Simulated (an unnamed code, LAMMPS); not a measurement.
**A ladder of settings on aqueous K+ and SO4 2-, 3.7 mol of salt per kg of water at 280 K (156 atoms)**

One fixed geometry of aqueous K+ and SO4 2-, 3.7 mol of salt per kg of water at 280 K (156 atoms) is solved on a ladder of settings. A setting counts as converged where the r.m.s. difference of forces stays under 1 % of the r.m.s. force.

Method: Kohn-Sham DFT, PBE+D3(BJ), PAW (set soft_2), plane waves, in the unnamed code.

Report form: the programs' logs are mostly left out.

### 1. Set-up

The cell holds 156 atoms: 57 O, 3 S, 90 H and 6 K. Cell: a = 11.510 Å, b = 11.510 Å, c = 11.510 Å, α = 90.0°, β = 90.0°, γ = 90.0°. 45 H2O, 6 K+, 3 SO4 2- placed at random, at 1.45 g/cm³; overlaps pushed apart, then 10 ps at 420 K with Joung-Cheatham ions (J. Phys. Chem. B 112, 9020 (2008)); MMFF94 bonds, angles, torsions, charges and radii (Halgren, J. Comput. Chem. 17, 490 (1996)) in harmonic and 12-6 forms; SPC/E water (Berendsen, Grigera and Straatsma, J. Phys. Chem. 91, 6269 (1987)); charges of ions scaled by 0.85. Snapshot after 20 ps at 280 K and fixed volume.

Before any run, some limits are plain. The network of contacts between molecules at the start is that of the classical potential that made the cell, and needn't be the one that DFT or experiment would give. The concentration wasn't checked against solubility and may exceed it. The density was typed from a rule of thumb and may lie off the real one at this temperature. Only the Γ point is sampled in the main run, in a cell whose shortest periodic width is 12 Å.

### 2. The classical run that made the cell

A classical potential supplies the starting structure, since it reaches far longer times than DFT.

This step: classical MD, Joung-Cheatham ions (J. Phys. Chem. B 112, 9020 (2008)); MMFF94 bonds, angles, torsions, charges and radii (Halgren, J. Comput. Chem. 17, 490 (1996)) in harmonic and 12-6 forms; SPC/E water (Berendsen, Grigera and Straatsma, J. Phys. Chem. 91, 6269 (1987)); charges of ions scaled by 0.85 (LAMMPS 22 Jul 2025 - Update 4).

File in.lmp:

```
# aqueous K+ and SO4 2-, 3.7 mol of salt per kg of water
units real
atom_style full
boundary p p p
bond_style harmonic
angle_style harmonic
dihedral_style opls
improper_style harmonic
special_bonds lj 0 0 0.5 coul 0 0 0.75
read_data data.lmp
neigh_modify delay 0 every 1 check yes one 4000
comm_modify cutoff 12.0
timestep 0.5
thermo_style custom step time temp pe press density
thermo_modify norm yes
# push overlapping molecules apart
pair_style soft 2.6
pair_coeff * * 0.0
variable a equal ramp(1,60)
fix ad all adapt 1 pair soft a * * v_a
velocity all create 420 370922 mom yes dist gaussian
fix lim all nve/limit 0.03
fix lan all langevin 420 420 50 370923 zero yes
thermo 1000
run 3000 post no
unfix ad
pair_style lj/cut/coul/long 9.0
pair_modify mix arithmetic tail yes
pair_coeff 1 1 0.0763 3.0960   # O
pair_coeff 2 2 0.2681 3.4180   # S
pair_coeff 3 3 0.1553 3.1660   # O
pair_coeff 4 4 0.0000 1.0000   # H
pair_coeff 5 5 0.4297 2.8384   # K
kspace_style pppm 1.0e-4
# [... 18 lines left out ...]
compute msd all msd com yes
thermo 5000
fix md all nvt temp 280 280 100
run 20000 post no
print "== T280: mean square displacement over the hold $(c_msd[4]:%.2f) A^2"
unfix md
uncompute msd
write_dump all custom T280.dump id type xs ys zs modify sort id
```

The run is started by

```sh
> lmp -in in.lmp -log none -nocite
```

The input also reads data.lmp (atoms, bonds and types; not printed here).

### 3. Plane-wave single point

This run is the reference for what follows, at a cutoff of 420 eV.

File input.yaml:

```yaml
crystal:
  lattice:
    - [11.51024, 0.0, 0.0]
    - [0.0, 11.51024, 0.0]
    - [0.0, 0.0, 11.51024]
  atoms:
    - { symbol: O, position: [0.90198, 0.82594, 0.06988] }
    - { symbol: S, position: [0.88998, 0.78069, 0.18718] }
    - { symbol: O, position: [0.77253, 0.7964, 0.2241] }
    - { symbol: O, position: [0.91959, 0.65898, 0.18551] }
    - { symbol: O, position: [0.97436, 0.84079, 0.25787] }
    - { symbol: O, position: [0.02815, 0.34562, 0.73956] }
    - { symbol: S, position: [0.94568, 0.38595, 0.8248] }
    - { symbol: O, position: [0.88104, 0.47628, 0.77104] }
    - { symbol: O, position: [0.8703, 0.29493, 0.86649] }
    - { symbol: O, position: [0.01014, 0.43276, 0.92361] }
    - { symbol: O, position: [0.51547, 0.47731, 0.84773] }
    - { symbol: S, position: [0.46813, 0.45198, 0.9601] }
    - { symbol: O, position: [0.35204, 0.42093, 0.93805] }
    - { symbol: O, position: [0.52536, 0.35743, 0.01609] }
    - { symbol: O, position: [0.47606, 0.55648, 0.03045] }
    - { symbol: O, position: [0.84697, 0.45763, 0.23635] }
    - { symbol: H, position: [0.81126, 0.42146, 0.16589] }
    - { symbol: H, position: [0.88296, 0.53371, 0.21476] }
    - { symbol: O, position: [0.29235, 0.38685, 0.16517] }
    - { symbol: H, position: [0.31916, 0.38397, 0.08259] }
    - { symbol: H, position: [0.21889, 0.34119, 0.17338] }
    - { symbol: O, position: [0.68735, 0.20006, 0.76059] }
    - { symbol: H, position: [0.63176, 0.18418, 0.82544] }
    - { symbol: H, position: [0.76214, 0.22991, 0.7932] }
    - { symbol: O, position: [0.06068, 0.31031, 0.11611] }
    - { symbol: H, position: [0.00046, 0.32191, 0.17764] }
    - { symbol: H, position: [0.03256, 0.34435, 0.04129] }
    - { symbol: O, position: [0.17352, 0.87994, 0.55543] }
    - { symbol: H, position: [0.10561, 0.90924, 0.60102] }
    - { symbol: H, position: [0.24704, 0.89853, 0.59782] }
    - { symbol: O, position: [0.98043, 0.9545, 0.67386] }
    - { symbol: H, position: [0.98714, 0.93156, 0.75738] }
    [... 118 atom lines left out ...]
    - { symbol: K, position: [0.18337, 0.51075, 0.807] }
    - { symbol: K, position: [0.06708, 0.05071, 0.15127] }
    - { symbol: K, position: [0.68017, 0.97331, 0.08357] }
    - { symbol: K, position: [0.65956, 0.61137, 0.1496] }
    - { symbol: K, position: [0.89673, 0.80538, 0.46275] }
    - { symbol: K, position: [0.26107, 0.60101, 0.35514] }
kpoints:
  mp_grid: { grid: [1, 1, 1] }
hamiltonian:
  xc: pbe
  dispersion: d3bj
scf:
  occupations: { method: fixed }
output:
  forces: true
  stress: true
  populations: intrinsic
  dos:
    method: { smearing: { sigma: 0.08 } }
    de: 0.1
    projected: { site_lists: { H: [H], K: [K], O: [O], S: [S] } }
  eigenvalues: true
  write_density: true
  write_potential: true
  volumetric_format: npy
```

The run is started by

```sh
> dft run input.yaml --threads 8 --pin off --max-ram 15872MiB --backend cpu --events-out ev --progress --plain --runs-dir out
```

Elapsed: 14 s, on 8 threads of Arm Neoverse V1, shared host; peak memory 2 GiB.

Read from the output:

| Item | Value |
| --- | --- |
| free energy | -45736.3987 eV |
| free energy per atom | -293.1820 eV/atom |
| SCF cycles | 9 |
| pressure | 1.426 GPa |
| r.m.s. force component | 0.7571 eV/Å |
| longest force | 5.719 eV/Å |
| Fermi energy | -0.4505 eV |
| gap (highest filled to lowest empty level) | 4.321 eV |

The r.m.s. force component of 0.76 eV/Å and the pressure of 1.4 GPa set the scale for the differences below.

### 4. K-mesh 2×2×2

A denser mesh tests the sampling of the Brillouin zone.

input.yaml, the sections that differ from step 3:

```yaml
kpoints:
  mp_grid: { grid: [2, 2, 2] }
output:
  forces: true
  stress: true
  populations: true
  dos:
    method: { smearing: { sigma: 0.08 } }
    de: 0.1
    projected: { site_lists: { H: [H], K: [K], O: [O], S: [S] } }
  eigenvalues: true
# crystal, hamiltonian, scf: as in step 3
```

Elapsed: 2.2 min, on 8 threads; peak memory 12 GiB; 17 min of CPU time.

The program notes that it cut back its work space to fit the memory limit.

Forces differ from the reference by 0.77 meV/Å r.m.s., 0.10 % of their size, well within a tolerance of 1 %; the energy by -0.26 meV/atom. It took 2.2 min and 9 cycles; the reference's time can't be set against it, since the two runs asked for unlike analyses.

### 5. Functional r2SCAN+D3(BJ) (500 eV)

The meta-GGA r2SCAN uses the kinetic energy density as well as the density and its gradient. Besides, the parameters of the dispersion term change with the functional and the cutoff goes from 420 to 500 eV.

This step: Kohn-Sham DFT, r2SCAN+D3(BJ), PAW (set soft_2), plane waves (unnamed code).

input.yaml, the sections that differ from step 4:

```yaml
kpoints:
  mp_grid: { grid: [1, 1, 1] }
hamiltonian:
  xc: r2scan
  dispersion: d3bj
output:
  forces: true
  stress: true
  populations: true
  dos:
    method: { smearing: { sigma: 0.1 } }
    de: 0.1
    projected: { site_lists: { H: [H], K: [K], O: [O], S: [S] } }
  eigenvalues: true
# crystal, scf: as in step 4
```

Run time: 35 s. Hardware: 8 threads; peak memory 4.5 GiB.

Notices of the run: dispersion damping borrowed.

Forces differ from the reference by 272 meV/Å r.m.s., 36 % of their size; the pressure by -2.4 GPa and the gap by +0.60 eV. It took 35 s and 9 cycles; the reference's time can't be set against it, since the two runs asked for unlike analyses.

### 6. Charge -1 (smearing 0.025 eV, spin polarised)

One electron is added with the atoms held, which probes the frontier levels; spin is allowed. Besides, the occupations change to fermi-dirac smearing of 0.025 eV.

This step: Kohn-Sham DFT, PBE+D3(BJ), PAW (set soft_2), plane waves (unnamed code).

input.yaml, the sections that differ from step 5:

```yaml
total_charge: -1
hamiltonian:
  xc: pbe
  dispersion: d3bj
scf:
  occupations: { method: fermi_dirac, width: 0.025 }
  lower_state_search: "off"
output:
  forces: true
  stress: true
  populations: intrinsic
  dos:
    method: { smearing: { sigma: 0.1 } }
    de: 0.1
    projected: { site_lists: { H: [H], K: [K], O: [O], S: [S] } }
  eigenvalues: true
  write_density: true
  write_potential: true
  volumetric_format: npy
magnetization:
  spin_polarized: true
# crystal, kpoints: as in step 5
```

The job ended after 21 s (8 threads; peak memory 3.2 GiB; 2.6 min of CPU time).

The program notes that spin was on with no starting moments.

Keys that differ from the reference: magnetization.spin_polarized = true, scf.lower_state_search = "off", scf.occupations.method = "fermi_dirac", scf.occupations.width = 0.025 and total_charge = -1.

Forces differ from the reference by 43 meV/Å r.m.s., 5.7 % of their size. It took 1.4 times the reference's time (shared host, so rough). The charged cell sits on a uniform background, and 2 levels, counted over both spins, are partly filled, with a moment of 0.00 μB; smearing, self-interaction or a start without moments can each leave the charge so.

Numbers from this run:

* free energy: -45732.5608 eV
* free energy per atom: -293.1574 eV/atom
* SCF cycles: 14
* pressure: 1.639 GPa
* r.m.s. force component: 0.7412 eV/Å
* longest force: 5.742 eV/Å
* Fermi energy: 3.869 eV
* levels partly filled by over 2 per cent: 2

Length of the force by element and coordination:

| element | coordination | atoms | mean length of the force (eV/Å) | spread | least | most |
| --- | --- | --- | --- | --- | --- | --- |
| H | all | 90 | 0.905 | 0.289 | 0.147 | 1.48 |
| K | all | 6 | 0.717 | 0.280 | 0.365 | 1.07 |
| K | 7 | 3 | 0.592 | 0.280 | 0.365 | 0.987 |
| K | 8 | 1 | 0.554 | 0 | 0.554 | 0.554 |
| K | 9 | 2 | 0.986 | 0.0865 | 0.9 | 1.07 |
| O | all | 57 | 1.18 | 1.20 | 0.193 | 5.74 |
| O | 1 | 4 | 3.81 | 0.700 | 2.62 | 4.39 |
| O | 2 | 19 | 1.30 | 1.34 | 0.193 | 5.74 |
| O | 3 | 29 | 0.713 | 0.469 | 0.280 | 2.59 |
| O | 4 | 5 | 1.32 | 0.974 | 0.520 | 3.16 |
| S | all | 3 | 1.96 | 0.186 | 1.70 | 2.12 |

Intrinsic-atomic-orbital charges by element and coordination:

| element | coordination | atoms | mean charge (e) | spread | least | most |
| --- | --- | --- | --- | --- | --- | --- |
| H | all | 90 | 0.369 | 0.0087 | 0.348 | 0.387 |
| K | all | 6 | 0.789 | 0.016 | 0.760 | 0.812 |
| K | 7 | 3 | 0.788 | 0.0214 | 0.760 | 0.812 |
| K | 8 | 1 | 0.785 | 0 | 0.785 | 0.785 |
| K | 9 | 2 | 0.793 | 0.0072 | 0.786 | 0.800 |
| O | all | 57 | -0.817 | 0.0628 | -0.978 | -0.723 |
| O | 1 | 4 | -0.886 | 0.0196 | -0.910 | -0.858 |
| O | 2 | 19 | -0.815 | 0.0763 | -0.978 | -0.723 |
| O | 3 | 29 | -0.806 | 0.047 | -0.960 | -0.758 |
| O | 4 | 5 | -0.834 | 0.0698 | -0.967 | -0.769 |
| S | all | 3 | 2.53 | 0.0175 | 2.52 | 2.56 |

Density of states as counts of states in windows of 1 eV (from the Fermi level), total and the larger projections:

| from (eV) | to (eV) | total up | total down | O p | H s | O s | K p |
| --- | --- | --- | --- | --- | --- | --- | --- |
| -18 | -17 | 0.0 | 0.0 | 0.0 | 0.0 | 0.0 | 0.0 |
| -17 | -16 | 1.3 | 1.3 | 0.0 | 0.0 | 0.0 | 2.5 |
| -16 | -15 | 15.9 | 15.9 | 0.5 | 0.1 | 0.1 | 31.0 |
| -15 | -14 | 1.1 | 1.1 | 0.3 | 0.1 | 0.2 | 1.6 |
| -14 | -13 | 2.7 | 2.7 | 2.5 | 0.7 | 1.6 | 0.1 |
| -13 | -12 | 6.8 | 6.8 | 8.7 | 3.2 | 0.6 | 0.1 |
| -12 | -11 | 23.4 | 23.4 | 31.7 | 12.5 | 1.1 | 0.1 |
| -11 | -10 | 20.1 | 20.1 | 27.7 | 9.2 | 1.7 | 0.1 |
| -10 | -9 | 3.8 | 3.8 | 5.2 | 1.0 | 0.7 | 0.0 |
| -9 | -8 | 16.2 | 16.2 | 26.3 | 2.5 | 2.5 | 0.1 |
| -8 | -7 | 24.9 | 24.9 | 42.3 | 2.6 | 3.5 | 0.1 |
| -7 | -6 | 21.1 | 21.1 | 38.2 | 0.9 | 1.9 | 0.1 |
| -6 | -5 | 37.8 | 37.8 | 73.9 | 0.3 | 0.3 | 0.1 |
| -5 | -4 | 14.0 | 14.0 | 27.6 | 0.1 | 0.1 | 0.0 |
| -4 | -1 | 0.0 | 0.0 | 0.0 | 0.0 | 0.0 | 0.0 |
| -1 | 0 | 0.4 | 0.4 | 0.0 | 0.3 | 0.2 | 0.0 |
| 0 | 1 | 0.6 | 0.6 | 0.0 | 0.5 | 0.3 | 0.0 |
| 1 | 2 | 5.9 | 5.9 | 1.0 | 5.4 | 2.0 | 0.0 |
| 2 | 3 | 10.2 | 10.2 | 1.9 | 9.1 | 2.5 | 0.0 |
| 3 | 4 | 14.4 | 14.4 | 2.7 | 9.3 | 2.4 | 0.0 |
| 4 | 5 | 24.2 | 24.2 | 4.6 | 10.9 | 2.3 | 0.0 |

Between -26 and -18 eV lie 108 more states.

The levels nearest the highest filled one (over half full), pooled over k-points and spins:

| level less the highest filled one (eV) | occupation |
| --- | --- |
| -0.210 | 1 |
| -0.210 | 1 |
| -0.0819 | 1 |
| -0.0819 | 1 |
| 0 | 1 |
| 0 | 1 |
| 4.40 | 0.5 |
| 4.40 | 0.5 |
| 5.54 | 0 |
| 5.54 | 0 |
| 5.86 | 0 |
| 5.86 | 0 |

Electrostatic potential energy in the ac plane at fractional y = 0.371, with atoms of S and O and H within 0.2 Å of it. With pseudopotentials it is smooth inside the atoms' cores, unlike the true potential.

Values in eV, 13 rows by 16 columns, each cell a mean:
```
 -2   4   5   4   4 -10  -5  -9 -14   1   2   1 -11  -8   2   1
 -8   4   4   3   3   2   3   2   3   6   6   6   5   1 -18 -27
-23   0   3   3   4   4   2   2   5   6   6   6   5   1 -26 -36
-31  -6   4   5   5  -7 -32  -9   5   6   6   1   1   3   0  -8
 -6   4   5   6   6   1 -14   2   6   6   2 -33 -16   4   4  -3
-11   4   4   3   3   5   5   6   6   5   5  -2   3  -1 -15 -29
 -3  -5 -14 -26 -10   4   4   4   5   6   6   6   5   0 -10 -20
  7   5   4   0   5   4 -15  -5   6   6   6   5   4   5   6   7
  6   6   7   7   6   5  -6  -5   7   7   7   3  -5   4   6   7
  5   6   6   5   4   4  -2   4   7   6   6   5   2   4   6   5
  1   5   5  -9 -30 -15   5   5   5   6   6   5   3   2   5   3
 -2  -1   6   3 -15 -19   4   4   2   5   4   1  -1   4   5   4
 -9   1   6   5   2  -3   2  -9 -35  -9 -16 -30 -31   0   5   4
```
Columns run along a (11.5 Å; values clipped at the 3rd and 97th percentile), rows up along c (11.5 Å). Atoms in or near the plane, at fractional coordinates: S at (0.95, 0.82), O at (0.53, 0.02), O at (0.29, 0.17), H at (0.32, 0.08), O at (0.40, 0.70), H at (0.42, 0.40), H at (0.67, 0.02), H at (0.80, 0.98), O at (0.97, 0.53), H at (0.88, 0.53).

Valence density in the ac plane at fractional y = 0.371, with atoms of S and O and H within 0.2 Å of it. It is the smooth field of the valence electrons, not physical close to the nuclei.

Ten steps, logarithmic in the rise over the least value, from '0' (0.0 e/Å³) to '9' (5.9 e/Å³), each cell a mean:
```
54310000135665568863234566531124
65420001246765444431111233333345
65310011234543222210000012345566
54211111112221122210000001356656
76431111111222221100000001245656
99742111113566531000001111234567
99742000024799742000123443222346
66421000024799741000257875311124
53210000012566420001268996311235
64100111101222100001247874223467
85222344321110000000123332246799
85345677641110000000001111146799
53245788641112110000000000012456
11123465421245431000000000000122
00001222111357752100012221000000
00000000001357753100123343110000
00000000001245542100112333221100
00000001222234321000001112332110
11110124576432110000000012333211
34432246899631000000000012332112
45653236898631011110001222211012
46653113567521134432124665310012
45431001244322368864357997420012
34310000123433579985467998521012
```
Columns run along a (11.5 Å), rows up along c (11.5 Å). Atoms in or near the plane, at fractional coordinates: S at (0.95, 0.82), O at (0.53, 0.02), O at (0.29, 0.17), H at (0.32, 0.08), O at (0.40, 0.70), H at (0.42, 0.40), H at (0.67, 0.02), H at (0.80, 0.98), O at (0.97, 0.53), H at (0.88, 0.53).

### 7. Functional PBEsol+D3(BJ)

PBEsol restores the gradient expansion of exchange for slowly varying densities and usually gives shorter bonds in solids than PBE. Besides, the parameters of the dispersion term change with the functional.

This step: Kohn-Sham DFT, PBEsol+D3(BJ), PAW (set soft_2), plane waves (unnamed code).

input.yaml, the sections that differ from step 6:

```yaml
hamiltonian:
  xc: pbesol
  dispersion: d3bj
scf:
  occupations: { method: fixed }
output:
  forces: true
  stress: true
  populations: true
  dos:
    method: { smearing: { sigma: 0.1 } }
    de: 0.1
    projected: { site_lists: { H: [H], K: [K], O: [O], S: [S] } }
  eigenvalues: true
# crystal, kpoints: as in step 6
# total_charge: removed
# magnetization: removed
```

The job ended after 14 s (8 threads; peak memory 2.1 GiB; 1.7 min of CPU time).

Forces differ from the reference by 111 meV/Å r.m.s., 15 % of their size; the pressure by -0.86 GPa and the gap by -0.057 eV.

### 8. Support functions medium

With localised support functions most steps grow linearly with size, though the diagonalisation grows faster unless the density matrix is cut; this run measures error and cost at this size. Besides, the program derives a nominal cutoff of 464 eV for this run, against the reference's 420.

This step: Kohn-Sham DFT, PBE+D3(BJ), PAW (set soft_2), localised support functions (medium) (unnamed code).

Changes to input.yaml since step 7:

```diff
@@ -10,3 +10,3 @@
 hamiltonian:
-  xc: pbesol
+  xc: pbe
   dispersion: d3bj
@@ -14,2 +14,4 @@
   occupations: { method: fixed }
+  eigensolver: { kind: { support_functions: { accuracy: medium } } }
+  max_iter: 150
 output:
```

It took 91 s on 8 threads; peak memory 3.6 GiB; 12 min of CPU time.

The program notes that the band table was not solved further than the SCF left it and it switched symmetry off.

Keys that differ from the reference: support_functions.accuracy = "medium" and scf.max_iter = 150.

Forces differ from the reference by 12 meV/Å r.m.s., 1.6 % of their size, over a tolerance of 1 %; the energy by -6.0 meV/atom and the pressure by -0.069 GPa. It took 91 s and 13 cycles; the reference's time can't be set against it, since the two runs asked for unlike analyses.

### 9. Cutoff 600 eV

The basis is enlarged, to see how much basis error the reference still holds. It goes from 420 to 600 eV.

This step: Kohn-Sham DFT, PBE+D3(BJ), PAW (set soft_2), plane waves (unnamed code).

input.yaml, the sections that differ from step 8:

```yaml
scf:
  occupations: { method: fixed }
output:
  forces: true
  stress: true
  populations: true
  dos:
    method: { smearing: { sigma: 0.15 } }
    de: 0.1
    projected: { site_lists: { H: [H], K: [K], O: [O], S: [S] } }
  eigenvalues: true
basis:
  ecutwfc: "600 eV"
# crystal, kpoints, hamiltonian: as in step 8
```

Wall time 21 s (8 threads); peak memory 3.2 GiB.

Forces differ from the reference by 8.1 meV/Å r.m.s., 1.1 % of their size, over a tolerance of 1 %; the energy by -4.7 meV/atom and the pressure by -0.048 GPa. It took 21 s and 9 cycles; the reference's time can't be set against it, since the two runs asked for unlike analyses. This is the tighter run, so the reference isn't converged in this setting (nor is this run shown to be).

(Part 1 of 3 ends here.)

[Logs are printed without paths, hosts, clocks, repeated set-up lines and the standing remarks that a program may print on its own settings, such as how far it seeks lower states.]

[Hosts, paths, dates, database ids (printed as entryN), source tags and the programs' standing remarks are cut or masked in the printed files.]

[The MMFF94 radii named for the starting cell were scaled by 0.96; in molecules described by MMFF94, hydrogen bound to N, O or S took a small fixed 12-6 site in their place.]
